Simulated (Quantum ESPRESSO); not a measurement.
# Angle-resolved view of monolayer T-PtS2, strain +2 %, part 2 of 3

Wanted: the bands by layer, the work function or ionisation potential, and valence spectra of monolayer T-PtS2, strain +2 %. Spin–orbit coupling is left out of the bands unless a step names it.

Quantum ESPRESSO 7.5; DFT, PBEsol, plane waves, ultrasoft GBRV pseudopotentials, scalar-relativistic.

So far, gap on the k-mesh (eV): step 2 (relaxing the atoms) 1.95.

## 3. Self-consistent run

The self-consistent run comes first.

scf.in

```
&control
  calculation = 'scf'
  prefix = 'pes'
  outdir = './tmp'
  pseudo_dir = './pp'
  tprnfor = .true.
/
&system
  ibrav = 0
  nat = 3
  ntyp = 2
  ecutwfc = 40.0
  ecutrho = 200.0
  occupations = 'smearing'
  nbnd = 22
  smearing = 'fd'
  degauss = 0.00147
/
&electrons
  conv_thr = 1.8e-08
  mixing_beta = 0.3
  electron_maxstep = 120
  mixing_mode = 'local-TF'
/
ATOMIC_SPECIES
S 32.0600 s_pbesol_v1.4.uspp.F.UPF
Pt 195.0840 pt_pbesol_v1.4.uspp.F.UPF
CELL_PARAMETERS angstrom
 3.614063900 0.000000000 0.000000000
 -1.807031950 3.129869690 0.000000000
 0.000000000 0.000000000 17.287614450
ATOMIC_POSITIONS crystal
S 0.333333330 0.666666670 0.567446630
Pt 0.000000000 0.000000000 0.500000000
S 0.666666670 0.333333330 0.432553370
K_POINTS automatic
12 12 1 0 0 0
```

Command:

```bash
OMP_NUM_THREADS=1 mpirun -n 4 pw.x -nk 4 -in scf.in > scf.out
```

What it wrote:

```text
[banner, memory and clock lines left out]
Program PWSCF v.7.5 starts

          URL

     Message from routine setup:
     using ibrav=0 with symmetry is DISCOURAGED, use correct ibrav instead

     G-vector sticks info

     bravais-lattice index     =            0
     lattice parameter (alat)  =       6.8296  a.u.
     unit-cell volume          =    1319.6348 (a.u.)^3
     number of atoms/cell      =            3
     number of atomic types    =            2
     number of electrons       =        28.00
     number of Kohn-Sham states=           22
     kinetic-energy cutoff     =      40.0000  Ry
     charge density cutoff     =     200.0000  Ry
     scf convergence threshold =      1.8E-08
     mixing beta               =       0.3000
     number of iterations used =            8  local-TF  mixing
     Exchange-correlation= SLA  PW   PSX  PSC
                           (   1   4  10   8   0   0   0)

     celldm(1)=   6.829591  celldm(2)=   0.000000  celldm(3)=   0.000000
     celldm(4)=   0.000000  celldm(5)=   0.000000  celldm(6)=   0.000000

     crystal axes: (cart. coord. in units of alat)
               a(1) = (   1.000000   0.000000   0.000000 )
               a(2) = (  -0.500000   0.866025   0.000000 )
               a(3) = (   0.000000   0.000000   4.783428 )

     reciprocal axes: (cart. coord. in units 2 pi/alat)
               b(1) = (  1.000000  0.577351 -0.000000 )
               b(2) = (  0.000000  1.154701  0.000000 )
               b(3) = (  0.000000 -0.000000  0.209055 )

     PseudoPot. # 1 for S  read from file:
     ./pp/s_pbesol_v1.4.uspp.F.UPF
     Pseudo is Ultrasoft + core correction, Zval =  6.0
     Generated by new atomic code, or converted to UPF format
     Using radial grid of  907 points,  6 beta functions with:
                l(1) =   0
                l(2) =   0
                l(3) =   1
                l(4) =   1
                l(5) =   2
                l(6) =   2
     Q(r) pseudized with  8 coefficients,  rinner =    1.300   1.300   1.300
                                                       1.300   1.300

     PseudoPot. # 2 for Pt read from file:
     ./pp/pt_pbesol_v1.4.uspp.F.UPF
     Pseudo is Ultrasoft + core correction, Zval = 16.0
     Generated by new atomic code, or converted to UPF format
     Using radial grid of  985 points,  6 beta functions with:
                l(1) =   0
                l(2) =   0
                l(3) =   1
                l(4) =   1
                l(5) =   2
                l(6) =   2
     Q(r) pseudized with  8 coefficients,  rinner =    1.300   1.300   1.300
                                                       1.300   1.300

     atomic species   valence    mass     pseudopotential
     S                 6.00    32.06000     S ( 1.00)
     Pt               16.00   195.08400     Pt( 1.00)

     12 Sym. Ops., with inversion, found

   Cartesian axes

     site n.     atom                  positions (alat units)
         1        S      tau(   1) = (  -0.0000000   0.5773500   2.7143401  )
         2        Pt     tau(   2) = (   0.0000000   0.0000000   2.3917140  )
         3        S      tau(   3) = (   0.5000000   0.2886750   2.0690879  )

     number of k points=    19  Fermi-Dirac smearing, width (Ry)=  0.0015
                       cart. coord. in units 2pi/alat
        k(    1) = (   0.0000000   0.0000000   0.0000000), wk =   0.0138889
        k(    2) = (   0.0000000   0.0962251   0.0000000), wk =   0.0833333
        k(    3) = (   0.0000000   0.1924502   0.0000000), wk =   0.0833333
        k(    4) = (   0.0000000   0.2886753   0.0000000), wk =   0.0833333
        k(    5) = (   0.0000000   0.3849004   0.0000000), wk =   0.0833333
        k(    6) = (   0.0000000   0.4811254   0.0000000), wk =   0.0833333
        k(    7) = (   0.0000000  -0.5773505   0.0000000), wk =   0.0416667
        k(    8) = (   0.0833333   0.1443376   0.0000000), wk =   0.0833333
        k(    9) = (   0.0833333   0.2405627   0.0000000), wk =   0.1666667
        k(   10) = (   0.0833333   0.3367878   0.0000000), wk =   0.1666667
        k(   11) = (   0.0833333   0.4330129   0.0000000), wk =   0.1666667
        k(   12) = (   0.0833333   0.5292380   0.0000000), wk =   0.1666667
        k(   13) = (   0.1666667   0.2886753   0.0000000), wk =   0.0833333
        k(   14) = (   0.1666667   0.3849004   0.0000000), wk =   0.1666667
        k(   15) = (   0.1666667   0.4811254   0.0000000), wk =   0.1666667
        k(   16) = (   0.1666667   0.5773505   0.0000000), wk =   0.0833333
        k(   17) = (   0.2500000   0.4330129   0.0000000), wk =   0.0833333
        k(   18) = (   0.2500000   0.5292380   0.0000000), wk =   0.1666667
        k(   19) = (   0.3333333   0.5773505   0.0000000), wk =   0.0277778

     Dense  grid:    63087 G-vectors     FFT dimensions: (  32,  32, 150)

     Smooth grid:    45113 G-vectors     FFT dimensions: (  27,  27, 135)

     Initial potential from superposition of free atoms

     starting charge      27.4999, renormalised to      28.0000

     negative rho (up, down):  1.802E-01 0.000E+00
     Starting wfcs are   20 randomized atomic wfcs +    2 random wfcs

     per-process dynamical memory:    54.3 Mb

     Self-consistent Calculation

     iteration #  1     ecut=    40.00 Ry     beta= 0.30
     Davidson diagonalization with overlap
     ethr =  1.00E-02,  avg # of iterations =  9.1

     negative rho (up, down):  1.715E-01 0.000E+00

     total energy              =    -258.78142331 Ry
     estimated scf accuracy    <       2.38835419 Ry

     iteration #  2     ecut=    40.00 Ry     beta= 0.30
     Davidson diagonalization with overlap
     ethr =  8.53E-03,  avg # of iterations =  1.0

     negative rho (up, down):  1.676E-01 0.000E+00

     total energy              =    -258.46960075 Ry
     estimated scf accuracy    <       0.95579594 Ry

     iteration #  3     ecut=    40.00 Ry     beta= 0.30
     Davidson diagonalization with overlap
     ethr =  3.41E-03,  avg # of iterations =  2.0

     negative rho (up, down):  1.781E-01 0.000E+00

     total energy              =    -258.65316740 Ry
     estimated scf accuracy    <       0.02580073 Ry

     iteration #  4     ecut=    40.00 Ry     beta= 0.30
     Davidson diagonalization with overlap
     ethr =  9.21E-05,  avg # of iterations =  7.4

     negative rho (up, down):  1.896E-01 0.000E+00

     total energy              =    -258.65946840 Ry
     estimated scf accuracy    <       0.01340635 Ry

     iteration #  5     ecut=    40.00 Ry     beta= 0.30
     Davidson diagonalization with overlap
     ethr =  4.79E-05,  avg # of iterations =  1.5

[...]
ethr =  5.18E-06,  avg # of iterations =  7.1

     negative rho (up, down):  1.808E-01 0.000E+00

     total energy              =    -258.65946044 Ry
     estimated scf accuracy    <       0.00036029 Ry

     iteration #  8     ecut=    40.00 Ry     beta= 0.30
     Davidson diagonalization with overlap
     ethr =  1.29E-06,  avg # of iterations =  5.6

     negative rho (up, down):  1.745E-01 0.000E+00

     total energy              =    -258.65906830 Ry
     estimated scf accuracy    <       0.00070286 Ry

     iteration #  9     ecut=    40.00 Ry     beta= 0.30
     Davidson diagonalization with overlap
     ethr =  1.29E-06,  avg # of iterations =  9.6

     negative rho (up, down):  1.722E-01 0.000E+00

     total energy              =    -258.65915086 Ry
     estimated scf accuracy    <       0.00003354 Ry

     iteration # 10     ecut=    40.00 Ry     beta= 0.30
     Davidson diagonalization with overlap
     ethr =  1.20E-07,  avg # of iterations =  6.5

     negative rho (up, down):  1.704E-01 0.000E+00

     total energy              =    -258.65907975 Ry
     estimated scf accuracy    <       0.00019520 Ry

     iteration # 11     ecut=    40.00 Ry     beta= 0.30
     Davidson diagonalization with overlap
     ethr =  1.20E-07,  avg # of iterations =  6.9

     negative rho (up, down):  1.704E-01 0.000E+00

     total energy              =    -258.65910536 Ry
     estimated scf accuracy    <       0.00000263 Ry

     iteration # 12     ecut=    40.00 Ry     beta= 0.30
     Davidson diagonalization with overlap
     ethr =  9.40E-09,  avg # of iterations =  1.9

     negative rho (up, down):  1.704E-01 0.000E+00

     total energy              =    -258.65910533 Ry
     estimated scf accuracy    <       0.00000155 Ry

     iteration # 13     ecut=    40.00 Ry     beta= 0.30
     Davidson diagonalization with overlap
     ethr =  5.54E-09,  avg # of iterations =  2.0

     negative rho (up, down):  1.704E-01 0.000E+00

     total energy              =    -258.65910559 Ry
     estimated scf accuracy    <       0.00000004 Ry

     iteration # 14     ecut=    40.00 Ry     beta= 0.30
     Davidson diagonalization with overlap
     ethr =  1.43E-10,  avg # of iterations =  4.1

     negative rho (up, down):  1.704E-01 0.000E+00

     total energy              =    -258.65910564 Ry
     estimated scf accuracy    <       0.00000006 Ry

     iteration # 15     ecut=    40.00 Ry     beta= 0.30
     Davidson diagonalization with overlap
     ethr =  1.43E-10,  avg # of iterations =  2.0

     negative rho (up, down):  1.705E-01 0.000E+00

     End of self-consistent calculation

          k = 0.0000 0.0000 0.0000 (  5585 PWs)   bands (ev):

   -54.7373 -54.7373 -54.5563 -15.9867 -13.4699  -7.6550  -7.6550  -6.9336
    -4.7809  -4.7809  -2.4816  -2.4342  -2.2307  -2.2307   1.4217   1.4217
     3.5286   3.8253   4.3615   4.3629   5.7862   6.2258

          k = 0.0000 0.0962 0.0000 (  5590 PWs)   bands (ev):

   -54.7385 -54.7376 -54.5562 -15.9003 -13.5028  -7.6233  -7.5971  -6.8624
    -4.9140  -4.8546  -2.9962  -2.2888  -2.1952  -1.9395   0.9787   1.2952
     3.7194   4.0816   4.5267   4.6109   5.7569   6.2811

          k = 0.0000 0.1925 0.0000 (  5618 PWs)   bands (ev):

   -54.7417 -54.7384 -54.5558 -15.6513 -13.5922  -7.5245  -7.4378  -6.6690
    -5.3340  -5.0096  -3.5675  -2.1955  -1.9733  -1.8737   0.1979   1.0650
     4.1610   4.4864   4.7685   5.0014   5.7998   6.4669

          k = 0.0000 0.2887 0.0000 (  5630 PWs)   bands (ev):

   -54.7461 -54.7395 -54.5552 -15.2735 -13.7133  -7.3942  -7.2253  -6.5077
    -5.8283  -5.1104  -3.8817  -2.4185  -2.2415  -1.8621  -0.1283   0.9679
     4.1771   4.7753   5.0308   5.6188   6.3389   6.7731

          k = 0.0000 0.3849 0.0000 (  5658 PWs)   bands (ev):

   -54.7504 -54.7406 -54.5547 -14.8344 -13.8346  -7.5628  -7.0403  -6.5483
    -5.7102  -5.0261  -3.9877  -2.9796  -2.8998  -2.1755   0.2262   1.0427
     3.7824   5.4234   5.6152   5.9156   6.5736   7.3411

          k = 0.0000 0.4811 0.0000 (  5636 PWs)   bands (ev):

   -54.7536 -54.7414 -54.5542 -14.4503 -13.9298  -8.0572  -6.9422  -6.1989
    -5.4999  -4.6920  -4.0095  -3.5542  -3.5217  -2.6968   0.6872   1.1629
     3.6852   5.1346   6.3370   6.4736   7.3117   7.7327

          k = 0.0000-0.5774 0.0000 (  5650 PWs)   bands (ev):

   -54.7548 -54.7418 -54.5541 -14.2836 -13.9739  -8.2824  -6.9169  -5.8069
    -5.6306  -4.1826  -4.1297  -4.1098  -3.5053  -3.0873   0.8835   1.2157
     3.7220   4.8755   6.6720   7.1822   7.6739   7.6926

          k = 0.0833 0.1443 0.0000 (  5601 PWs)   bands (ev):

   -54.7406 -54.7382 -54.5559 -15.7325 -13.5640  -7.5551  -7.4905  -6.7298
    -5.1000  -5.0656  -3.4430  -2.1709  -2.0538  -1.8588   0.4728   1.0117
     4.0347   4.3735   4.8395   5.0702   5.5380   6.3940

          k = 0.0833 0.2406 0.0000 (  5630 PWs)   bands (ev):

[...]
4.5178   4.7278   4.9275   5.4242   5.9644   6.6217

          k = 0.0833 0.3368 0.0000 (  5635 PWs)   bands (ev):

[...]
4.2508   5.1961   5.3668   6.0315   6.4571   7.1195

          k = 0.0833 0.4330 0.0000 (  5653 PWs)   bands (ev):

[...]
3.9577   5.5949   6.0012   6.2548   6.9699   7.5953

          k = 0.0833 0.5292 0.0000 (  5663 PWs)   bands (ev):

[...]
3.9047   5.2882   6.6655   6.9674   7.6172   7.6400

          k = 0.1667 0.2887 0.0000 (  5617 PWs)   bands (ev):

[...]
4.9056   5.1241   5.1371   6.0250   6.2411   7.0486

          k = 0.1667 0.3849 0.0000 (  5652 PWs)   bands (ev):

[...]
4.6498   5.5698   5.8137   6.6669   6.8380   7.3277

          k = 0.1667 0.4811 0.0000 (  5646 PWs)   bands (ev):

[...]
4.4475   5.9562   6.5162   6.8803   7.4055   7.8802

          k = 0.1667 0.5774 0.0000 (  5651 PWs)   bands (ev):

   -54.7534 -54.7444 -54.5540 -14.1618 -13.9947  -7.9992  -7.0132  -6.0799
    -5.4723  -5.2151  -4.2247  -4.0815  -2.9205  -2.6551   0.5292   0.7093
     4.4037   5.9781   7.0656   7.2187   7.3074   8.0352

          k = 0.2500 0.4330 0.0000 (  5637 PWs)   bands (ev):

   -54.7515 -54.7450 -54.5541 -14.3223 -13.9497  -7.5198  -7.0465  -6.6006
    -5.5377  -5.4473  -4.1451  -3.6369  -3.0957  -2.0801   0.1433   0.6439
     4.9320   5.8060   6.5723   7.3468   7.4002   7.6123

          k = 0.2500 0.5292 0.0000 (  5638 PWs)   bands (ev):

   -54.7517 -54.7468 -54.5539 -14.0976 -13.9984  -7.6547  -7.0564  -6.6608
    -5.3763  -5.3427  -4.3170  -3.9509  -2.8964  -2.4019   0.2382   0.5566
     4.9521   6.4645   7.0435   7.3220   7.7675   8.0085

          k = 0.3333 0.5774 0.0000 (  5649 PWs)   bands (ev):

   -54.7496 -54.7496 -54.5538 -14.0143 -14.0143  -7.4010  -7.0724  -7.0724
    -5.2964  -5.2964  -4.4175  -3.9898  -2.6257  -2.6257   0.3278   0.3278
     5.1495   7.2459   7.2459   7.2875   7.3959   8.1268

     the Fermi energy is    -0.5722 ev

!    total energy              =    -258.65910566 Ry
     estimated scf accuracy    <          2.5E-09 Ry
     smearing contrib. (-TS)   =      -0.00000000 Ry
     internal energy E=F+TS    =    -258.65910566 Ry

     The total energy is F=E-TS. E is the sum of the following terms:
     one-electron contribution =    -940.97120987 Ry
     hartree contribution      =     473.46721834 Ry
     xc contribution           =     -73.28008403 Ry
     ewald contribution        =     282.12496990 Ry

     convergence has been achieved in  15 iterations

     negative rho (up, down):  1.705E-01 0.000E+00

     Forces acting on atoms (cartesian axes, Ry/au):

     atom    1 type  1   force =     0.00000000   -0.00000000    0.00227091
     atom    2 type  2   force =     0.00000000   -0.00000000    0.00000000
     atom    3 type  1   force =     0.00000000   -0.00000000   -0.00227091

     Total force =     0.003212     Total SCF correction =     0.000036

     XML data file, charge density, pseudopotentials, collected wavefunctions

                                        0.00s GPU  (     384 calls)
```

The job ended after 47 s (4 MPI ranks of Intel Xeon at 2.70GHz, shared host).

This step gave:

```
free energy       : -3519.2364 eV
Fermi energy      : -0.5722 eV
gap on the k-mesh : 1.620 eV
```

## 4. Planar potential and vacuum level

pp.x writes the bare plus Hartree potential and average.x takes its planar mean, whose flat part in the vacuum is the vacuum level.

pp.in

```
&inputpp
  prefix = 'pes'
  outdir = './tmp'
  filplot = 'v.dat'
  plot_num = 11
/
```

average.in

```
1
v.dat
1.0
400
3
3.779
```

Command:

```bash
OMP_NUM_THREADS=1 pp.x -in pp.in > pp.out
OMP_NUM_THREADS=1 average.x < average.in > average.out
```

What it wrote:

```text
[banner, memory and clock lines left out]
Program POST-PROC v.7.5 starts

          URL

     ./tmp/pes.save/

     IMPORTANT: XC functional enforced from input :
     Exchange-correlation= PBESOL
                           (   1   4  10   8   0   0   0)
     Any further DFT definition will be discarded
     Please, verify this is what you really want

     G-vector sticks info

     negative rho (up, down):  1.705E-01 0.000E+00

     Calling punch_plot, plot_num =  11
     Writing data to file  v.dat
     Message from routine chdens:
     namelist plot not found or invalid, exiting
```

Wall time 4.6 s (1 MPI rank).

This step gave:

- ionisation potential, upper face: 6.296 eV
- upper vacuum level less the lowest empty level (Kohn–Sham affinity): 4.677 eV
- ionisation potential, lower face: 6.296 eV

From the valence-band maximum. Planar mean, electrostatic potential against z:

z (Å), planar mean, electrostatic potential (eV) and a bar from the least value:
```
      0.0        6.3 ##############################
      0.5        6.3 ##############################
      1.0        6.3 ##############################
      1.5        6.3 ##############################
      2.0        6.3 ##############################
      2.5        6.3 ##############################
      3.0        6.3 ##############################
      3.5        6.3 ##############################
      4.0        6.3 ##############################
      4.5        6.3 ##############################
      5.0        6.3 ##############################
      5.5        6.2 ##############################
      6.0        5.9 #############################
      6.5        4.3 ###########################
      7.0       -2.4 #################
      7.5      -10.1 #####
      8.0       -9.4 #######
      8.5      -13.8 
      9.0      -12.1 ##
      9.5       -9.5 ######
     10.0       -8.1 ########
     10.5        1.6 #######################
     11.0        5.3 ############################
     11.5        6.1 ##############################
     12.0        6.2 ##############################
     12.5        6.3 ##############################
     13.0        6.3 ##############################
     13.5        6.3 ##############################
     14.0        6.3 ##############################
     14.5        6.3 ##############################
     15.0        6.3 ##############################
     15.5        6.3 ##############################
     16.0        6.3 ##############################
     16.5        6.3 ##############################
     17.0        6.3 ##############################
```

[end of part 2 of 3]

[Logs are printed without paths, hosts, clocks, repeated set-up lines and the standing remarks that a program may print on its own settings, such as how far it seeks lower states.]

[Hosts, paths, dates, database ids (printed as entryN), source tags and the programs' standing remarks are cut or masked in the printed files.]

[Maps of the electrostatic potential energy from the unnamed code leave out the sawtooth potential of an applied field or a dipole correction, so their vacuum need not be flat; work functions include it.]
